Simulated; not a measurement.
# Charge state −1 of Be_i (7-fold void) in Be3N2 (P6_3/mmc)

How does the lattice of Be3N2 (P6_3/mmc) respond to Be_i (7-fold void) at charge −1, and which states lie at the filling edge? The model is a cell of 120 host atoms with 1 Be put in.

Program: an electronic-structure code. Level of theory: plane-wave PAW DFT, PBEsol; relaxation and single points of a defect supercell at fixed charge in a uniform background. Results are calculated unless marked as measured.

## Step 1: Set-up

The cell holds 121 atoms: 73 Be and 48 N. Its edges and angles: a = 9.829 Å, b = 9.829 Å, c = 9.710 Å, α = 90.0°, β = 90.0°, γ = 120.0°. It derives from Be3N2 (space group P6_3/mmc). Nearest the centre at fractional (0.500, 0.667, 0.090): Be121 at 0.00 Å, Be97 at 1.64 Å, Be91 at 1.64 Å, Be92 at 1.64 Å, Be33 at 1.64 Å, N51 at 1.86 Å, N110 at 1.86 Å, N109 at 1.86 Å. The cell carries charge −1.

Known beforehand: the electronic dielectric constant, (4.54, 4.54, 5.47), and the static one, (11.71, 11.71, 32.82), from a response run on this crystal (DFPT, PBEsol) at that run's own cell.

The cell's shortest repeat is 9.7 Å.

The run is spin-polarised, with the moment locked to 1 μB.

## Step 2: Relaxation, PBEsol

Random displacements of about 0.05 Å break the site symmetry at the start, so that the relaxation can reach a distorted minimum if there is one. Forces are taken at one point at (¼, ¼, ¼). The cell holds 1 electron more than the neutral one, with a uniform background that keeps it neutral on the whole. The electron count is odd, so at least one spin is unpaired; this run locks the moment at 1 μB.

Contents of qm1_M1.relax/input.yaml:

```yaml
crystal:
  lattice:
    - [4.25594168, 2.45716908, 0.0]
    - [-4.25594168, 2.45716908, 0.0]
    - [0.0, 0.0, 9.71005664]
  atoms:
    - { symbol: Be, position: [0.0, 0.66666667, 0.07824696] }
    - { symbol: Be, position: [0.33333333, 0.33333333, 0.07824696] }
    - { symbol: Be, position: [0.66666667, 0.0, 0.07824696] }
    - { symbol: Be, position: [0.0, 0.33333333, 0.57824696] }
    - { symbol: Be, position: [0.33333333, 0.0, 0.57824696] }
    - { symbol: Be, position: [0.66666667, 0.66666667, 0.57824696] }
    - { symbol: Be, position: [0.0, 0.33333333, 0.92175304] }
    - { symbol: Be, position: [0.33333333, 0.0, 0.92175304] }
    - { symbol: Be, position: [0.66666667, 0.66666667, 0.92175304] }
    - { symbol: Be, position: [0.0, 0.66666667, 0.42175304] }
    - { symbol: Be, position: [0.33333333, 0.33333333, 0.42175304] }
    - { symbol: Be, position: [0.66666667, 0.0, 0.42175304] }
    - { symbol: Be, position: [0.0, 0.0, 0.25] }
    - { symbol: Be, position: [0.33333333, 0.66666667, 0.25] }
    - { symbol: Be, position: [0.66666667, 0.33333333, 0.25] }
    - { symbol: Be, position: [0.0, 0.0, 0.75] }
    - { symbol: Be, position: [0.33333333, 0.66666667, 0.75] }
    - { symbol: Be, position: [0.66666667, 0.33333333, 0.75] }
    - { symbol: "N", position: [0.0, 0.0, 0.0] }
    - { symbol: "N", position: [0.33333333, 0.66666667, 0.0] }
    - { symbol: "N", position: [0.66666667, 0.33333333, 0.0] }
    - { symbol: "N", position: [0.0, 0.0, 0.5] }
    - { symbol: "N", position: [0.33333333, 0.66666667, 0.5] }
    - { symbol: "N", position: [0.66666667, 0.33333333, 0.5] }
    - { symbol: "N", position: [0.0, 0.66666667, 0.25] }
    - { symbol: "N", position: [0.33333333, 0.33333333, 0.25] }
    - { symbol: "N", position: [0.66666667, 0.0, 0.25] }
    - { symbol: "N", position: [0.0, 0.33333333, 0.75] }
    - { symbol: "N", position: [0.33333333, 0.0, 0.75] }
    - { symbol: "N", position: [0.66666667, 0.66666667, 0.75] }
  supercell: [2, 2, 1]
  defects:
    - { interstitial: { symbol: Be, position: [0.5, 0.666667, 0.09025] } }
total_charge: -1
basis:
  ecutwfc: 420
  xc_grid: 2
hamiltonian:
  xc: pbesol
kpoints:
  mp_grid: { grid: [1, 1, 1], shift: [0.25, 0.25, 0.25] }
magnetization:
  spin_polarized: true
  initial_magnetization: 1
  spin_locking: { lock_magnetization: hard }
scf:
  occupations: { method: fixed }
  max_iter: 80
output:
  forces: true
  charged_corrections:
    epsilon: [4.54, 4.54, 5.47]
    static_epsilon: [11.71, 11.71, 32.82]
relax:
  f_tol: 0.02
  max_steps: 80
  random_displacement: { amplitude: 0.05, seed: 4915 }
checkpoint:
  write: "../qm1_M1.relax.run"
  compress: false
  write_wavefunctions: true
  write_every: 100000
```

Launch:

```console
$ dft run input.yaml --threads 4 --pin off --max-ram 7536MiB --backend cpu --events-out ev --progress --plain --runs-dir out
```

Numbers of over 12 decimals in the logs are rounded to 6 here.

What it wrote:

```text
[... repeated set-up lines and file paths are left out, and long positions are rounded to six places ...]
Engine: dft, aarch64-unknown-linux-gnu
Pseudopotentials: kind: paw
Pseudopotential: Be, paw, valence charge 2, recommended cutoff 420 eV (normal), Be.paw
Pseudopotential: N, paw, valence charge 5, recommended cutoff 420 eV (normal), N.paw
Functional definition: PBEsol
  exchange = pbesol_x
  correlation = pbesol_c
Crystal: 121 atoms, lattice volume = 812.349 Å³
Basis set: ecut = 420 eV, 15933 PW (Γ), exchange–correlation on 144×144×144 points (8 copies of the dense FFT grid, shifted against one another)
Bands: 315, of which v1, the nominal top of the filled ones, is band 194 counted from 1 (193 counted from 0)
Symmetry: 1 space group operations
k-points: 1
Non-local potential: Be, projectors of the file, l = 0: 2, l = 1: 2, l = 2: 1
Non-local potential: N, projectors of the file, l = 0: 2, l = 1: 2, l = 2: 1
PAW form: soft (Blöchl's): semilocal exchange-correlation on the pseudo side does not see the compensation charge
PAW frozen core: Be, regenerated for the run's functional, and the local potential with it (the file was generated under x = pbe(κ = 0.804, μ = 0.219515), c = pbe(β = 0.066725))
PAW frozen core: N, regenerated for the run's functional, and the local potential with it (the file was generated under x = pbe(κ = 0.804, μ = 0.219515), c = pbe(β = 0.066725))
PAW one-centre angular grid: Be, 110 points (default); XC on 64 Gauss nodes
PAW one-centre angular grid: N, 110 points (default); XC on 64 Gauss nodes
Initial density: superposition of atomic densities (chi_scale 0.1, normalization cell, long waves kept (reshape's long-wave potential 0.15 eV rms))
Starting moments: Σ|m| = 1 μB on 121 of 121 sites
Initial wavefunctions: pseudopotential atomic-orbital guess
Functional: x = pbesol(κ = 0.804, μ = 0.123457), c = pbesol(β = 0.046)
SCF iter   1: F=—  HF=-24910.850881 eV  |F-HF|=—  |Δ(HF+E_count)|=         —  Δρ=5.80e-2 (↑5.80e-2 ↓5.79e-2)  dr2=1.36e2  dr2_m=7.63e-2  M=1.000 μB ∫|m|=1.001 μB  β_m=0.30  ethr=3.10e-3  ⟨swp⟩=6.0  Hψ=2356  notcnv=0  defer=234
preconditioner: auto → Resta (q_TF=auto, 2.411 Å⁻¹)  ε∞=3.5  [insulator: Δε(μ)=0.214 eV  Ē_g=16.343 eV  n_scr=198 (ndim 8)  ℏωp=25.6 eV  f_vac=0.000  ε∞_Penn≈3.5]
spin=Collinear: Resta preconditioning applied to the charge; magnetization (m = ρ↑ − ρ↓) channel mixes plain (no charge-response kernel on spin).
SCF iter   2: F=—  HF=-24880.406812 eV  |F-HF|=—  |Δ(HF+E_count)|=    3.04e1  Δρ=3.03e-2 (↑2.98e-2 ↓3.03e-2)  dr2=3.54e1  dr2_m=6.15e-3  M=1.000 μB ∫|m|=1.010 μB  β_m=0.44  ethr=3.10e-3  ⟨swp⟩=3.5  Hψ=1036  notcnv=0  defer=238
SCF iter   3: F=—  HF=-24871.241294 eV  |F-HF|=—  |Δ(HF+E_count)|=    9.17e0  Δρ=1.23e-2 (↑1.21e-2 ↓1.23e-2)  dr2=3.14e0  dr2_m=1.18e-3  M=1.000 μB ∫|m|=1.039 μB  β_m=0.70  ethr=3.10e-3  ⟨swp⟩=2.5  Hψ=902  notcnv=0  defer=239
SCF iter   4: F=—  HF=-24870.775159 eV  |F-HF|=—  |Δ(HF+E_count)|=   4.66e-1  Δρ=2.52e-3 (↑2.52e-3 ↓2.51e-3)  dr2=4.19e-1  dr2_m=1.51e-3  M=1.000 μB ∫|m|=1.062 μB  β_m=0.63  ethr=8.12e-4  ⟨swp⟩=3.0  Hψ=723  notcnv=0  defer=239
SCF iter   5: F=—  HF=-24870.717177 eV  |F-HF|=—  |Δ(HF+E_count)|=   5.80e-2  Δρ=9.22e-4 (↑9.22e-4 ↓8.38e-4)  dr2=2.47e-2  dr2_m=4.56e-4  M=1.000 μB ∫|m|=1.068 μB  β_m=0.65  ethr=1.08e-4  ⟨swp⟩=4.0  Hψ=680  notcnv=0  defer=239
SCF iter   6: F=—  HF=-24870.718383 eV  |F-HF|=—  |Δ(HF+E_count)|=   1.21e-3  Δρ=4.27e-4 (↑4.27e-4 ↓4.13e-4)  dr2=5.70e-3  dr2_m=1.12e-4  M=1.000 μB ∫|m|=1.076 μB  β_m=0.74  ethr=6.38e-6  ⟨swp⟩=2.5  Hψ=914  notcnv=0  defer=239
SCF iter   7: F=—  HF=-24870.719204 eV  |F-HF|=—  |Δ(HF+E_count)|=   8.20e-4  Δρ=1.92e-4 (↑1.92e-4 ↓1.75e-4)  dr2=1.13e-3  dr2_m=1.81e-5  M=1.000 μB ∫|m|=1.083 μB  β_m=0.68  ethr=1.47e-6  ⟨swp⟩=2.5  Hψ=906  notcnv=0  defer=239
SCF iter   8: F=—  HF=-24870.719135 eV  |F-HF|=—  |Δ(HF+E_count)|=   6.86e-5  Δρ=5.58e-5 (↑5.58e-5 ↓5.28e-5)  dr2=9.18e-5  dr2_m=4.73e-6  M=1.000 μB ∫|m|=1.085 μB  β_m=0.69  ethr=2.93e-7  ⟨swp⟩=2.0  Hψ=782  notcnv=0  defer=239
SCF iter   9: F=—  HF=-24870.719143 eV  |F-HF|=—  |Δ(HF+E_count)|=   7.62e-6  Δρ=2.06e-5 (↑1.84e-5 ↓2.06e-5)  dr2=6.42e-6  dr2_m=1.51e-6  M=1.000 μB ∫|m|=1.086 μB  β_m=0.75  ethr=2.58e-9  ⟨swp⟩=4.0  Hψ=1720  notcnv=0
SCF iter  10: F=—  HF=-24870.719147 eV  |F-HF|=—  |Δ(HF+E_count)|=   4.55e-6  Δρ=1.20e-5 (↑1.20e-5 ↓8.27e-6)  dr2=2.33e-6  dr2_m=5.10e-7  M=1.000 μB ∫|m|=1.086 μB  β_m=0.75  ethr=1.66e-9  ⟨swp⟩=5.5  Hψ=1419  notcnv=0
SCF iter  11: F=—  HF=-24870.719148 eV  |F-HF|=—  |Δ(HF+E_count)|=   1.01e-6  Δρ=5.80e-6 (↑4.71e-6 ↓5.80e-6)  dr2=2.50e-7  dr2_m=1.71e-7  M=1.000 μB ∫|m|=1.086 μB  β_m=0.82  ethr=6.03e-10  ⟨swp⟩=4.5  Hψ=1157  notcnv=0
SCF iter  12: F=—  HF=-24870.719149 eV  |F-HF|=—  |Δ(HF+E_count)|=   5.64e-7  Δρ=3.24e-6 (↑3.24e-6 ↓2.44e-6)  dr2=1.09e-7  dr2_m=4.81e-8  M=1.000 μB ∫|m|=1.086 μB  β_m=0.87  ethr=6.45e-11  ⟨swp⟩=4.0  Hψ=1031  notcnv=0
SCF iter  13: F=-24870.719149 eV  HF=-24870.719149 eV  |F-HF|=3.10e-8  |Δ(HF+E_count)|=   1.74e-7  Δρ=1.54e-6 (↑1.54e-6 ↓1.44e-6)  dr2=5.97e-8  dr2_m=9.89e-9  M=1.000 μB ∫|m|=1.086 μB  ethr=2.82e-11  ⟨swp⟩=4.0  Hψ=1029  notcnv=0
SCF 1 converged in 13 iterations: F = -24870.719149 eV  dr2 = 5.97e-8
  greatest PAW one-centre occupation: 0.797 electrons in one spin orbital (limit 2), on the N atom at site 109 (counted from 0), in its partial waves of l = 0
relax step   1: F+E_penalty+E_count = -24870.71914890 eV  Δ(F+E_penalty+E_count) = +0.000e0 eV  max|allowed force component| = 5.230e0 eV/Å  Δτ_max = 0.0000 Å  (13 SCF iters, dr2 threshold 1.00e-5 eV, accepted)
[... the SCF cycles and remarks between the steps are left out from here to the last step ...]
relax step   2: F+E_penalty+E_count = -24874.25387103 eV  Δ(F+E_penalty+E_count) = -3.535e0 eV  max|allowed force component| = 3.147e0 eV/Å  Δτ_max = 0.1131 Å  (8 SCF iters, dr2 threshold 1.00e-4 eV, accepted)
relax step   3: F+E_penalty+E_count = -24876.11942378 eV  Δ(F+E_penalty+E_count) = -1.866e0 eV  max|allowed force component| = 1.038e0 eV/Å  Δτ_max = 0.2000 Å  (8 SCF iters, dr2 threshold 1.00e-4 eV, accepted)
relax step   4: F+E_penalty+E_count = -24876.23017257 eV  Δ(F+E_penalty+E_count) = -1.107e-1 eV  max|allowed force component| = 9.158e-1 eV/Å  Δτ_max = 0.2000 Å  (7 SCF iters, dr2 threshold 1.00e-4 eV, accepted)
relax step   5: F+E_penalty+E_count = -24876.72654605 eV  Δ(F+E_penalty+E_count) = -4.964e-1 eV  max|allowed force component| = 7.675e-1 eV/Å  Δτ_max = 0.2000 Å  (7 SCF iters, dr2 threshold 9.12e-5 eV, accepted)
[...]
relax step  26: F+E_penalty+E_count = -24878.38010797 eV  Δ(F+E_penalty+E_count) = +1.275e-3 eV  max|allowed force component| = 1.418e-1 eV/Å  Δτ_max = 0.0250 Å  (8 SCF iters, dr2 threshold 3.10e-6 eV, rejected (line search))
SCF iter   1: F=—  HF=-24878.383168 eV  |F-HF|=—  |Δ(HF+E_count)|=         —  Δρ=4.46e-4 (↑4.46e-4 ↓2.61e-4)  dr2=4.27e-3  dr2_m=2.18e-4  M=1.000 μB ∫|m|=1.077 μB  β_m=0.30  ethr=1.22e-5  ⟨swp⟩=5.0  Hψ=1175  notcnv=0  defer=239
SCF iter   2: F=—  HF=-24878.382634 eV  |F-HF|=—  |Δ(HF+E_count)|=   5.34e-4  Δρ=3.16e-4 (↑3.16e-4 ↓1.73e-4)  dr2=1.87e-3  dr2_m=1.24e-4  M=1.000 μB ∫|m|=1.077 μB  β_m=0.59  ethr=1.10e-6  ⟨swp⟩=1.5  Hψ=647  notcnv=0  defer=238
SCF iter   3: F=—  HF=-24878.382300 eV  |F-HF|=—  |Δ(HF+E_count)|=   3.34e-4  Δρ=7.23e-5 (↑7.23e-5 ↓4.22e-5)  dr2=8.45e-5  dr2_m=8.26e-6  M=1.000 μB ∫|m|=1.077 μB  β_m=0.61  ethr=4.83e-7  ⟨swp⟩=2.5  Hψ=718  notcnv=0  defer=235
SCF iter   4: F=—  HF=-24878.382221 eV  |F-HF|=—  |Δ(HF+E_count)|=   7.98e-5  Δρ=2.16e-5 (↑2.16e-5 ↓1.46e-5)  dr2=5.84e-6  dr2_m=1.19e-6  M=1.000 μB ∫|m|=1.078 μB  β_m=0.73  ethr=2.18e-8  ⟨swp⟩=2.5  Hψ=757  notcnv=0  defer=234
SCF iter   5: F=—  HF=-24878.382223 eV  |F-HF|=—  |Δ(HF+E_count)|=   2.16e-6  Δρ=6.42e-6 (↑6.42e-6 ↓5.26e-6)  dr2=3.72e-7  dr2_m=1.64e-7  M=1.000 μB ∫|m|=1.078 μB  β_m=0.84  ethr=1.51e-9  ⟨swp⟩=2.5  Hψ=777  notcnv=0  defer=234
SCF iter   6: F=—  HF=-24878.382223 eV  |F-HF|=—  |Δ(HF+E_count)|=   4.78e-7  Δρ=3.02e-6 (↑3.02e-6 ↓2.33e-6)  dr2=1.13e-7  dr2_m=2.86e-8  M=1.000 μB ∫|m|=1.078 μB  β_m=0.84  ethr=2.58e-11  ⟨swp⟩=4.0  Hψ=1671  notcnv=0
iter 7 did not close the SCF: its close was put off for a magnetic moment that had not settled (scf_convergence_deferred on its scf_iter line)
SCF iter   7: F=-24878.382223 eV  HF=-24878.382223 eV  |F-HF|=2.50e-9  |Δ(HF+E_count)|=   6.97e-8  Δρ=1.02e-6 (↑1.02e-6 ↓9.90e-7)  dr2=1.42e-8  dr2_m=4.05e-9  M=1.000 μB ∫|m|=1.078 μB  β_m=0.85  ethr=2.58e-11  ⟨swp⟩=4.0  Hψ=1381  notcnv=0
iter 8 did not close the SCF: its close was put off for a magnetic moment that had not settled (scf_convergence_deferred on its scf_iter line)
SCF iter   8: F=-24878.382223 eV  HF=-24878.382223 eV  |F-HF|=3.97e-10  |Δ(HF+E_count)|=   1.13e-8  Δρ=3.43e-7 (↑3.13e-7 ↓3.43e-7)  dr2=1.08e-9  dr2_m=5.56e-10  M=1.000 μB ∫|m|=1.078 μB  β_m=0.90  ethr=3.67e-12  ⟨swp⟩=1.0  Hψ=1417  notcnv=0
SCF iter   9: F=-24878.382223 eV  HF=-24878.382223 eV  |F-HF|=1.82e-10  |Δ(HF+E_count)|=   1.88e-9  Δρ=1.48e-7 (↑1.48e-7 ↓1.40e-7)  dr2=3.83e-10  dr2_m=6.15e-11  M=1.000 μB ∫|m|=1.078 μB  ethr=1.00e-12  ⟨swp⟩=1.0  Hψ=1388  notcnv=0
SCF 27 converged in 9 iterations: F = -24878.382223 eV  dr2 = 3.83e-10
relax step  27: F+E_penalty+E_count = -24878.38222341 eV  Δ(F+E_penalty+E_count) = -8.403e-4 eV  max|allowed force component| = 1.445e-2 eV/Å  Δτ_max = 0.0120 Å  (9 SCF iters, accepted)
NSCF: frozen V_eff on 1 k-points
the band table was solved once a step of the walk had ended and its energy, with any forces and stress, was formed, with the checks that follow a solve (3278 applications of the Hamiltonian). They found nothing against the state; [...]
SCF converged after 9 iterations
Stability checked in part: among states of this total moment the steps that led to this state did not find it unstable. No probe was made; neither looks for a lower state of another moment (fixed_total_moment; see scf.lower_state_search)
Magnetization: 1.0000 μB (194.0000 up, 193.0000 down)
Absolute magnetization: 1.0803 μB (∫|ρ↑−ρ↓|, with the PAW one-centre terms)
Spin contamination: 0.0035 ħ² per cell (⟨S²⟩ above its minimum at these occupations)
Per-site moments (μB) at R_I (Å): [(0.000551335, 0.690796), (0.000187272, 0.689102), (0.000739168, 0.691511), [... 118 left out ...]
Free energy (F): -24878.382223 eV
Harris-Foulkes:  -24878.382223 eV  (|F-HF|=1.82e-10)
Internal energy: -24878.382223 eV  (E = F + TS)
E sigma→0 (E₀):  -24878.382223 eV
Fermi energy:    11.151218 (↑ 11.151218, ↓ 9.479560) eV
--- Per-component energies (eV) ---
  E_band       = 715.946951
  E_kinetic    = 8045.870623
  E_local      = -9771.938656  (includes V_loc(G=0)·N_el)
  E_nonlocal   = 2536.618116
  E_hartree    = 3117.001837
  E_xc         = -4375.286490
  E_vxc        = -5280.162173  (∫ρ·V_xc dr)
  E_paw        = -10083.147979  (= ΣΔE_a)
  E_vpaw       = -1048.449802  (= ΣTr[D̂ρ^β])
  E_aug_tail   = 0.004633  (compensation charges beyond the density's cutoff)
  E_ewald      = -14349.548838
  E_core_change = 2.044531  (= ΣΔE_core)
  E_smearing   = -0.000000  (= −TS)
  E_closure    = 0.000000  (closes the sum)
  E_deformation_potential = -18.855870  (in the stress; not in F)
  Σ components = -24878.382223   (vs F -24878.382223, Δ=0.00e0)
--- Forces (eV/Å), atoms counted from 1 ---
  atom   1  Be     0.00352164    -0.00037050     0.00324732
  atom   2  Be    -0.00455196     0.00145925     0.00240214
  [... 30 atoms left out ...]
  atom  33  Be     0.00238316     0.00163044     0.00077757
  [... 11 atoms left out ...]
  atom  45  Be    -0.00022628    -0.00970519     0.00290516
  [... 5 atoms left out ...]
  atom  51  N     -0.00217936    -0.00173890    -0.00180037
  [... 39 atoms left out ...]
  atom  91  Be     0.01107350    -0.00470552    -0.00554199
  atom  92  Be    -0.00183641    -0.00159377    -0.00387204
  [... 4 atoms left out ...]
  atom  97  Be    -0.00027718     0.00245425     0.00150229
  [... 11 atoms left out ...]
  atom 109  N      0.00050992    -0.00355576    -0.00200881
  atom 110  N     -0.01444528    -0.00129324    -0.00974014
  [... 4 atoms left out ...]
  atom 115  N     -0.00302555     0.01164295     0.00200325
  [... 5 atoms left out ...]
  atom 121  Be     0.00722966     0.00582753    -0.00651421
  max |Σ_I F_I| component: 3.20e-5 eV/Å
--- Charged-cell corrections in eV (Makov–Payne, q = -1.000 e, ε = [11.710, 11.710, 32.820]) ---
  F (periodic)     = -24878.382223  (uncorrected; the corrections below are reported, never added to it)
  E_corr1          = +0.124288  (monopole, q²α_M/2ε̄L, of the cell on which ε is isotropic)
  F Makov-Payne    = -24878.257936  (F + E_corr1; no measured alignment; for a localised charge, not one spread in a band: unchecked)
  no potential alignment in this run, which stands beside a crystal: run the host's input off dft write-host-input, and read the two finished runs by dft place-levels (neither reads a slab, a wire or a sheet, whose cell leaves a vacuum)
--- Band table (eV) ---
  k-point 0 ↑: bands = ["-8.2199", "-7.9615", "-7.9055", "-7.8325", [... 307 left out ...] "19.6341", "19.6466", "19.6608", "19.6967"]
  k-point 0 ↓: bands = ["-8.2140", "-7.9572", "-7.8931", "-7.8214", [... 307 left out ...] "19.6484", "19.6585", "19.6694", "19.7074"]
--- Relaxed structure (27 steps of the walk, 22 accepted, 0 SCFs on fresh bases) ---
  F+E_penalty+E_count = -24878.38222341 eV   max|allowed force component| = 1.445e-2 eV/Å
  atoms:
    - { symbol: Be, position: [-0.002992, 0.332408, 0.077903] }
    - { symbol: Be, position: [0.164479, 0.163547, 0.078230] }
    [... 30 atoms left out ...]
    - { symbol: Be, position: [0.344892, 0.510317, 0.081615] }
    [... 11 atoms left out ...]
    - { symbol: Be, position: [0.330006, 0.664679, 0.260843] }
    [... 5 atoms left out ...]
    - { symbol: N, position: [0.334086, 0.668445, 0.002023] }
    [... 39 atoms left out ...]
    - { symbol: Be, position: [0.479908, 0.846386, 0.097517] }
    - { symbol: Be, position: [0.667841, 0.637949, 0.098709] }
    [... 4 atoms left out ...]
    - { symbol: Be, position: [0.496762, 0.660133, 0.909051] }
    [... 11 atoms left out ...]
    - { symbol: N, position: [0.499190, 0.496729, -0.000443] }
    - { symbol: N, position: [0.665921, 0.829316, -0.090265] }
    [... 4 atoms left out ...]
    - { symbol: N, position: [0.491750, 0.832079, 0.262726] }
    [... 5 atoms left out ...]
    - { symbol: Be, position: [0.661249, 0.824614, 0.053151] }
```

Run time: 15 min. Hardware: 4 threads of Arm Neoverse V1, shared host; peak memory 3 GiB; 60 min of CPU time.

Step by step (22 of 27):

```
step  energy less that of the first step (eV)  largest force component (eV/Å)
   1                                   0.0000                          5.2300
   2                                  -3.5347                          3.1467
   3                                  -5.4003                          1.0378
   5                                  -6.0074                          0.7675
   6                                  -6.3425                          1.0200
   7                                  -6.4676                          2.0323
   8                                  -7.0360                          0.7742
  10                                  -7.2469                          0.8870
  11                                  -7.3936                          0.5996
  12                                  -7.1499                          0.7592
  13                                  -7.4433                          0.1686
  15                                  -7.4954                          0.5168
  16                                  -7.5306                          0.4826
  17                                  -7.5739                          0.9041
  18                                  -7.6090                          0.4120
  20                                  -7.4907                          0.9035
  21                                  -7.6581                          0.3105
  22                                  -7.6540                          0.1442
  23                                  -7.6617                          0.1708
  25                                  -7.6622                          0.1012
  26                                  -7.6610                          0.1418
  27                                  -7.6631                          0.0144
```

Relaxation steps 12, 20, 22, 24, 26 were tried and not accepted.

The atoms that moved most (Å, from the sites as typed, ahead of the random displacement, the mean shift of all atoms taken out):

```
 atom      dx      dy      dz  length
Be121   0.028   1.567  -0.362   1.609
 N110   0.028  -0.025  -0.879   0.879
 Be92   0.254  -0.137   0.196   0.349
 Be91  -0.282  -0.036   0.185   0.339
 Be63  -0.087   0.218   0.162   0.286
 Be73  -0.028  -0.013   0.260   0.262
 Be75  -0.012   0.006   0.225   0.225
Be105   0.032  -0.019   0.216   0.219
```

The largest force component ends at 0.0144 eV/Å, within the tolerance of 0.02 eV/Å. The energy fell by 7.66 eV, counted from the randomly displaced start.

Neighbours of Be121 at the end:

| atom | distance (Å) |
| --- | --- |
| N110 | 1.393 |
| Be104 | 1.836 |
| Be92 | 1.920 |
| Be91 | 1.947 |
| Be63 | 1.973 |
| Be97 | 2.138 |
| Be68 | 2.161 |
| Be99 | 2.176 |

(Continued in part 2 of 2.)

[Logs are printed without paths, hosts, clocks, repeated set-up lines and the standing remarks that a program may print on its own settings, such as how far it seeks lower states.]

[Hosts, paths, dates, database ids (printed as entryN), source tags and the programs' standing remarks are cut or masked in the printed files.]

[A defect's name tells the site on which it was built; relaxed atoms can leave that site.]

[For some hosts the program warned that the k-mesh of the response run may be too coarse for force constants and the static dielectric constant; such warnings are not shown here.]
